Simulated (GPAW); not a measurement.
# PbI2: optical spectrum from first principles

Wanted: where PbI2 starts to absorb, how strongly, and its refractive index.

Method: DFT, PBE, plane-wave PAW (GPAW data sets), scalar-relativistic, RPA, optical limit, in GPAW 26.7.0.

### Step 1. The structure

The structure is trigonal, space group P-3m1 (No. 164). Conventional cell: a = 4.555 Å, b = 4.555 Å, c = 6.977 Å, α = 90.00°, β = 90.00°, γ = 120.00°. Nearest to Pb lie 6 I at 3.21 Å. I has 3 Pb at 3.21 Å nearest. Farther neighbours and most contacts between anions are not listed.

Structure file:

```
Pb I
1.0
     4.55500    0.00000    0.00000
    -2.27750    3.94475    0.00000
     0.00000    0.00000    6.97700
Pb I
1 2
Cartesian
  0.0000 0.0000 0.0000
  2.2775 1.3149 5.1281
  0.0000 2.6298 1.8489
```

### Step 2. Bands for the response

The response needs many more empty bands than the density does.

This step: DFT, PBE, plane-wave PAW (GPAW data sets), scalar-relativistic, bands at fixed density (GPAW 26.7.0).

nscf.py reads:

```python
from ase.dft.bandgap import bandgap
from gpaw import GPAW, FermiDirac

calc = GPAW('gs.gpw').fixed_density(kpts={'size': (9, 9, 5), 'gamma': True}, nbands=76, convergence={'bands': 70},
                                    occupations=FermiDirac(0.001), txt='nscf.txt')
print('gap (eV)', bandgap(calc, output=None)[0])
print('direct gap (eV)', bandgap(calc, direct=True, output=None)[0])
print('top band over the Fermi level (eV)', min(calc.get_eigenvalues(kpt=k)[69] for k in range(len(calc.get_ibz_k_points()))) - calc.get_fermi_level())
calc.write('full.gpw', mode='all')
```

Started as:

```sh
$ OMP_NUM_THREADS=1 python nscf.py
```

Numbers of over 12 decimals in the logs are rounded to 6 here.

The log of the run:

```text
Diagonalizing LCAO Hamiltonian
Converting LCAO to pw mode
convergence criteria:
- Maximum integral of absolute [eigenst]ate change: 4e-08 eV^2 / valence electron
maximum number of iterations: 150

SCF iterations
|iter     |      energy | eigst |  dens |
|iter:   1||             | +3.83 |       |
|iter:   2||             | +2.57 |       |
|iter:   3||             | +1.67 |       |
|iter:   4||             | +0.79 |       |
|iter:   5||             | +0.22 |       |
|iter:   6||             | -0.27 |       |
|iter:   7||             | -0.69 |       |
|iter:   8||             | -1.11 |       |
|iter:   9||             | -1.50 |       |
|iter:  10||             | -1.92 |       |
|iter:  11||             | -2.34 |       |
|iter:  12||             | -2.84 |       |
|iter:  13||             | -3.29 |       |
|iter:  14||             | -3.78 |       |
|iter:  15||             | -4.22 |       |
|iter:  16||             | -4.69 |       |
|iter:  17||             | -5.15 |       |
|iter:  18||             | -5.62 |       |
|iter:  19||             | -6.06 |       |
|iter:  20||             | -6.49 |       |
|iter:  21||             | -6.88 |       |
|iter:  22||             | -7.20 |       |
|iter:  23||             | -7.44c|       |
SCF steps: 23
  __  _  _
 | _ |_)|_||  |
 |__||  | ||/\| - 26.7.0

Versions:
  Python: 3.12.14
  ASE:    3.29.0
  Numpy:  2.5.5
  Scipy:  1.18.1
  Libxc:  7.0.0

Input parameters:
  mode=PW(ecut=500.0),
  convergence={'bands': 70},
  gpts=array([24, 24, 36]),
  kpts=MonkhorstPack(size=(9, 9, 5), gamma=True),
  maxiter=150,
  nbands=76,
  occupations=Occupations(name='fermi-dirac', width=0.001, fixmagmom=False),
  parallel={},
  xc=XC(name='PBE')

--- standard output ---
gap (eV) 2.266499
direct gap (eV) 2.266499
top band over the Fermi level (eV) 28.739947
```

Run time: 8 min. Hardware: 1 thread of Arm Neoverse V1, shared host; peak memory 0.4 GiB.

Read-outs, printed or worked out from the files:

- gap on the k-mesh: 2.266 eV
- direct gap on the mesh: 2.266 eV

### Step 3. Dielectric function, RPA

Local fields let the induced charge screen the field inside the cell, which as a rule lowers ε, most along directions where the density is uneven.

This step: DFT, PBE, plane-wave PAW (GPAW data sets), scalar-relativistic, RPA, optical limit (GPAW 26.7.0).

df.py reads:

```python
from gpaw.response.df import DielectricFunction

df = DielectricFunction('full.gpw', frequencies={'type': 'nonlinear', 'domega0': 0.03, 'omega2': 8},
                        ecut=50,
                        eta=0.15,
                        nbands=70,
                        txt='df.txt')
for direction in ['x', 'z']:
    df.get_dielectric_function(xc='RPA', direction=direction, filename=f'df_{direction}.csv')
```

Started as:

```sh
$ OMP_NUM_THREADS=1 python df.py
```

The log of the run:

```text
Using integrator: PointIntegrator
NonLinearFrequencyDescriptor(from 0.000 to 49.084 eV, 463 points)
Nonperiodic BCs:  [False False False]
Using integrator: PointIntegrator
NonLinearFrequencyDescriptor(from 0.000 to 49.084 eV, 463 points)
Nonperiodic BCs:  [False False False]

Calculating chi0 body with:
    Ground state adapter containing:
    Number of spins: 1
    Number of kpoints: 405
    Number of irreducible kpoints: 50
    Number of completely occupied states: 14
    Number of partially occupied states: 14

    Linear response parametrization:
    q_c: [0.0, 0.0, 0.0]
    Number of frequency points: 463
    Planewave cutoff: 50.0
    Number of bands: 70
    Number of planewaves: 99
    Broadening (eta): 0.15

Integrating chi0 body.

Symmetries of q_c:
    Direct symmetries (Uq -> q): 12
    Indirect symmetries (TUq -> q): 0
In total 12 allowed symmetries.

50 groups of equivalent kpoints. 87.654321% reduction.

Integral kind: spectral function

Calculating chi0 optical extensions with:
    Ground state adapter containing:
    Number of spins: 1
    Number of kpoints: 405
    Number of irreducible kpoints: 50
    Number of completely occupied states: 14
    Number of partially occupied states: 14

    Linear response parametrization:
    Number of frequency points: 463
    Planewave cutoff: 50.0
    Number of bands: 70
    Number of planewaves: 99
    Broadening (eta): 0.15
Integrating chi0 head and wings.

Symmetries of q_c:
    Direct symmetries (Uq -> q): 12
    Indirect symmetries (TUq -> q): 0
In total 12 allowed symmetries.

50 groups of equivalent kpoints. 87.654321% reduction.

Integral kind: spectral function wings
```

Run time: 42 s. Hardware: 1 thread; peak memory 0.46 GiB.

Numbers from this step:

* electronic dielectric constant ε∞, mean over x, y and z (by symmetry where fewer were run): 5.707
* main peak of Im epsilon, first axis: 4.228 eV

Some rows of df_x.csv (energy; Re and Im without local fields; Re and Im with them):

```text
0.000000, 7.259150, 0.000000, 6.256490, 0.000000
0.429336, 7.321920, 0.044708, 6.307953, 0.036640
0.878195, 7.532897, 0.099493, 6.480733, 0.081397
1.347938, 7.957510, 0.179850, 6.827590, 0.146633
1.840057, 8.751482, 0.327658, 7.473150, 0.265541
2.356191, 10.377408, 0.739076, 8.784755, 0.594227
2.898142, 13.911110, 2.975451, 11.548779, 2.340188
3.467895, 12.977378, 13.663953, 11.404880, 10.297341
4.067647, 3.516313, 16.511606, 4.627227, 13.570194
4.699832, -4.349381, 9.070617, -3.084961, 9.222342
5.367152, -3.049892, 4.197212, -3.089113, 4.605061
6.072622, -0.682838, 2.166094, -1.446020, 2.020468
6.819608, 0.826405, 2.106633, 0.028703, 1.441339
7.611886, 1.022867, 4.994029, 1.142313, 2.783608
8.453705, -0.229106, 3.040811, 0.144861, 2.084307
9.349861, -0.357589, 2.549924, 0.125161, 1.834894
10.305790, -0.417909, 2.396276, 0.162920, 1.613592
11.327680, -0.955216, 1.864009, 0.203295, 1.488924
12.422601, -0.728704, 0.987032, -0.365342, 1.265251
13.598673, -0.214243, 0.644636, -0.005430, 0.631134
```

Values under the direct gap are tails of Lorentzian lines. Im ε against photon energy; read off at these points:

```
photon energy (eV)   E ∥ x   E ∥ z
              0.00       0       0
              0.50  0.0431  0.0201
              1.00  0.0959  0.0439
              1.50   0.175  0.0787
              2.00   0.329   0.154
              2.50   0.839   0.394
              3.00    3.33   0.887
              3.50    10.8    2.62
              4.00    13.2    4.59
              4.24    13.8    5.35
              4.50    11.2    5.17
              4.93    6.44    5.57
              5.00    6.00    5.42
              5.50    3.74    4.47
              6.00    2.22    4.36
              6.50    1.73    6.81
              7.00    1.36    3.49
              7.50    2.44    2.29
              7.85    2.99    3.31
              8.00    2.79    3.65
              8.50    2.09    2.95
              9.00    1.99    2.96
              9.50    1.81    2.45
             10.00    1.61    2.04
             10.50    1.55    1.96
             11.00    1.51    1.79
             11.50    1.46    1.45
             12.00    1.81    1.47
             12.50    1.19    1.57
             13.00   0.875   0.975
             13.50   0.655   0.714
```

Re ε against photon energy:

| photon energy (eV) | E ∥ x | E ∥ z |
| --- | --- | --- |
| 0.0 | 6.26 | 4.61 |
| 0.5 | 6.33 | 4.64 |
| 1.0 | 6.55 | 4.74 |
| 1.5 | 6.99 | 4.94 |
| 2.0 | 7.78 | 5.30 |
| 2.5 | 9.37 | 5.86 |
| 3.0 | 12.3 | 6.67 |
| 3.5 | 10.9 | 7.27 |
| 4.0 | 5.70 | 6.51 |
| 4.5 | -2.17 | 4.14 |
| 5.0 | -2.86 | 2.93 |
| 5.5 | -2.80 | 2.67 |
| 6.0 | -1.66 | 3.19 |
| 6.5 | -0.317 | 1.27 |
| 7.0 | 0.463 | -1.23 |
| 7.5 | 1.37 | 1.00 |
| 8.0 | 0.112 | 0.886 |
| 8.5 | 0.160 | 0.252 |
| 9.0 | 0.0139 | -0.301 |
| 9.5 | 0.0627 | -0.132 |
| 10.0 | 0.247 | -0.109 |
| 10.5 | 0.206 | -0.116 |
| 11.0 | 0.265 | -0.169 |
| 11.5 | 0.298 | -0.150 |
| 12.0 | -0.0472 | 0.154 |
| 12.5 | -0.348 | -0.504 |
| 13.0 | -0.195 | -0.417 |
| 13.5 | -0.0489 | -0.211 |

Values under the direct gap are tails of Lorentzian lines. The Im ε, E ∥ x by photon energy; read off at these points:

| photon energy (eV) | without local fields | with local fields |
| --- | --- | --- |
| 0.00 | 0 | 0 |
| 0.50 | 0.0526 | 0.0431 |
| 1.00 | 0.117 | 0.0959 |
| 1.50 | 0.215 | 0.175 |
| 2.00 | 0.407 | 0.329 |
| 2.50 | 1.04 | 0.839 |
| 3.00 | 4.29 | 3.33 |
| 3.50 | 14.1 | 10.8 |
| 4.00 | 16.3 | 13.2 |
| 4.07 | 16.5 | 13.6 |
| 4.24 | 16.0 | 13.8 |
| 4.50 | 11.6 | 11.2 |
| 5.00 | 5.89 | 6.00 |
| 5.50 | 3.44 | 3.74 |
| 6.00 | 2.29 | 2.22 |
| 6.50 | 2.40 | 1.73 |
| 7.00 | 2.16 | 1.36 |
| 7.50 | 4.69 | 2.44 |
| 7.61 | 4.99 | 2.78 |
| 8.00 | 3.92 | 2.79 |
| 8.50 | 3.05 | 2.09 |
| 9.00 | 2.71 | 1.99 |
| 9.50 | 2.44 | 1.81 |
| 10.00 | 2.49 | 1.61 |
| 10.50 | 2.41 | 1.55 |
| 11.00 | 2.23 | 1.51 |
| 11.50 | 1.69 | 1.46 |
| 12.00 | 1.28 | 1.81 |
| 12.50 | 0.950 | 1.19 |
| 13.00 | 0.759 | 0.875 |
| 13.50 | 0.643 | 0.655 |

Table of refractive index n and extinction k by photon energy:

| photon energy (eV) | n, E ∥ x | k, E ∥ x | n, E ∥ z | k, E ∥ z |
| --- | --- | --- | --- | --- |
| 0 | 2.50 | 0 | 2.15 | 0 |
| 1 | 2.56 | 0.0187 | 2.18 | 0.0101 |
| 2 | 2.79 | 0.0590 | 2.30 | 0.0335 |
| 3 | 3.54 | 0.471 | 2.59 | 0.171 |
| 4 | 3.17 | 2.09 | 2.69 | 0.854 |
| 5 | 1.38 | 2.18 | 2.13 | 1.27 |
| 6 | 0.745 | 1.49 | 2.07 | 1.05 |
| 7 | 0.975 | 0.698 | 1.11 | 1.57 |
| 8 | 1.20 | 1.16 | 1.52 | 1.20 |
| 9 | 1.00 | 0.995 | 1.15 | 1.28 |
| 10 | 0.970 | 0.833 | 0.983 | 1.04 |
| 11 | 0.949 | 0.797 | 0.901 | 0.991 |
| 12 | 0.938 | 0.963 | 0.904 | 0.814 |
| 13 | 0.592 | 0.739 | 0.567 | 0.859 |

The reflectivity at normal incidence has structure finer than the step of the table below, so its rows give means over 0.5 eV, whole bins alone (the curve runs from 0 to 14.0 eV). Peaks (eV: height): E ∥ x 4.79: 50.3, 8.15: 22.9, 12.75: 25.5; E ∥ z 4.33: 25.8, 6.87: 38.1, 9.02: 26.6, 12.75: 30.2.

The reflectivity at normal incidence by photon energy; means over each step:

```csv
photon energy (eV),E ∥ x (%),E ∥ z (%)
0.5,18.6,13.4
1.0,19.2,13.8
1.5,20.4,14.4
2.0,22.4,15.6
2.5,26.0,17.3
3.0,32.0,19.8
3.5,37.8,22.9
4.0,41.7,24.9
4.5,48.1,24.6
5.0,47.6,24.2
5.5,48.1,21.7
6.0,41.8,21.8
6.5,25.7,31.2
7.0,12.4,33.6
7.5,13.7,16.6
8.0,21.7,21.4
8.5,19.2,22.1
9.0,19.1,24.6
9.5,18.0,23.1
10.0,15.6,21.9
10.5,15.5,21.7
11.0,14.5,21.9
11.5,14.3,20.7
12.0,20.0,16.7
12.5,25.3,26.4
13.0,23.6,29.1
13.5,19.9,25.4
```

Optical constants at common wavelengths, from n + ik = √ε:

```
wavelength (nm)   n x    k x  R (%) x   1/α x   n z    k z  R (%) z   1/α z
           1550  2.54  0.014     18.9  8.6 µm  2.17  0.008     13.6   16 µm
            633  2.77  0.056     22.1  899 nm  2.29  0.031     15.4  1.6 µm
            532  2.95  0.096     24.4  442 nm  2.37  0.063     16.5  674 nm
            405  3.60  0.568     33.0   57 nm  2.63  0.204     20.4  158 nm
            365  3.69  1.235     37.2   24 nm  2.71  0.406     22.2   71 nm
            308  3.14  2.135     42.1   11 nm  2.69  0.882     25.2   28 nm
            248  1.38  2.181     47.1  9.0 nm  2.13  1.271     25.4   16 nm
```

Below the direct gap, k and the depth come from the tails of the Lorentzian lines, not from transitions.

At 1064 nm the birefringence n(z) − n(x) is -0.392: the crystal is uniaxial negative at this level.

### Step 4. What came out

```json
{
  "electronic dielectric constant ε∞, mean over x, y and z (by symmetry where fewer were run) (RPA)": "5.71",
  "main peak of Im epsilon, first axis": "4.23 eV"
}
```

In words: At this level (PBE, RPA) PbI2 has a mean ε∞ = 5.71 and n = 2.54 at 1550 nm (E ∥ x), and Im ε peaks at 4.2 eV (E ∥ x). On the mesh the gap is 2.27 eV and the least direct gap 2.27 eV. Local fields change the static value along x from 7.26 to 6.26 (-14 %). Distinct maxima of Im ε, read by a parabola through the highest points, lie at 4.23 eV (14) and 7.82 eV (3.0) for E ∥ x. The static values by axis are 6.26 (x), 4.61 (z). At 1064 nm the birefringence n(z) − n(x) is -0.392: the crystal is uniaxial negative at this level. Excitons and phonon-assisted transitions are missing; PBE gaps are as a rule too small, which pulls the onset down and ε∞ up, while the missing spin-orbit coupling works the other way with such heavy atoms. Spin-orbit coupling is left out although heavy atoms are present. The sum runs over mesh points, so small or evenly spaced maxima can still be ripples of the mesh.

[Machine, clock and banner lines and Python warnings are left out of the logs.]

[Logs are printed without paths, hosts, clocks, repeated set-up lines and the standing remarks that a program may print on its own settings, such as how far it seeks lower states.]

[Hosts, paths, dates, database ids (printed as entryN), source tags and the programs' standing remarks are cut or masked in the printed files.]
